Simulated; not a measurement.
### Relaxing P-1 (COD entry) HgC4F6, size series (88 atoms)

The cell holds 88 atoms: 8 Hg, 32 C and 48 F. Cell: a = 10.716 Å, b = 12.565 Å, c = 14.326 Å, α = 100.5°, β = 109.4°, γ = 108.1°. It derives from HgC4F6 (P-1, COD entry), repeated 2×2×2. P-1 (COD entry) HgC4F6 (cell 4.956, 5.733, 6.394, 104.6, 109.3, 107.2), 2 x 2 x 2 conventional cells; ideal positions; then relaxed.

| Property | Result |
| --- | --- |
| method | Kohn-Sham DFT, PBE, PAW (set soft_2, large core), plane waves |
| program | unnamed code |
| settings of one run | cutoff 420 eV, 2×1×1 k-mesh, Fermi-Dirac occupations, smearing width 0.05 eV |
| cost | 3 runs, 13 min in all on 4 threads of Arm Neoverse V2, shared host (the runs of this entry) |
| notes | The program’s warnings: datasets by core. The levels lack spin–orbit coupling, which is large for the heavy elements here. |
| energy change in the relaxation | -42.64 meV/atom |
| r.m.s. displacement | 0.173 Å |
| largest displacement | 0.248 Å |
| free energy per atom | -1532.2926 eV/atom |
| density | 2.94 g/cm³ |
| pressure | 0.006876 GPa |
| r.m.s. force component | 0.00528 eV/Å |
| spacing of highest filled and lowest empty level | 3.605 eV |
| wall time of the 3 DFT runs | 13 min |

Relaxation lowers the energy by 42.6 meV/atom and moves atoms by 0.17 Å r.m.s.; the r.m.s. force component goes from 0.60 to 0.0053 eV/Å, the pressure goes from 8.1 to 0.0069 GPa, and the gap from 3.56 to 3.60 eV. Displacements are taken in the final cell, so they leave out its strain. By the final cutoffs no bond was broken or made. The cell grew by 35.6 % in volume.

[Hosts, paths, dates, database ids (printed as entryN), source tags and the programs' standing remarks are cut or masked in the printed files.]
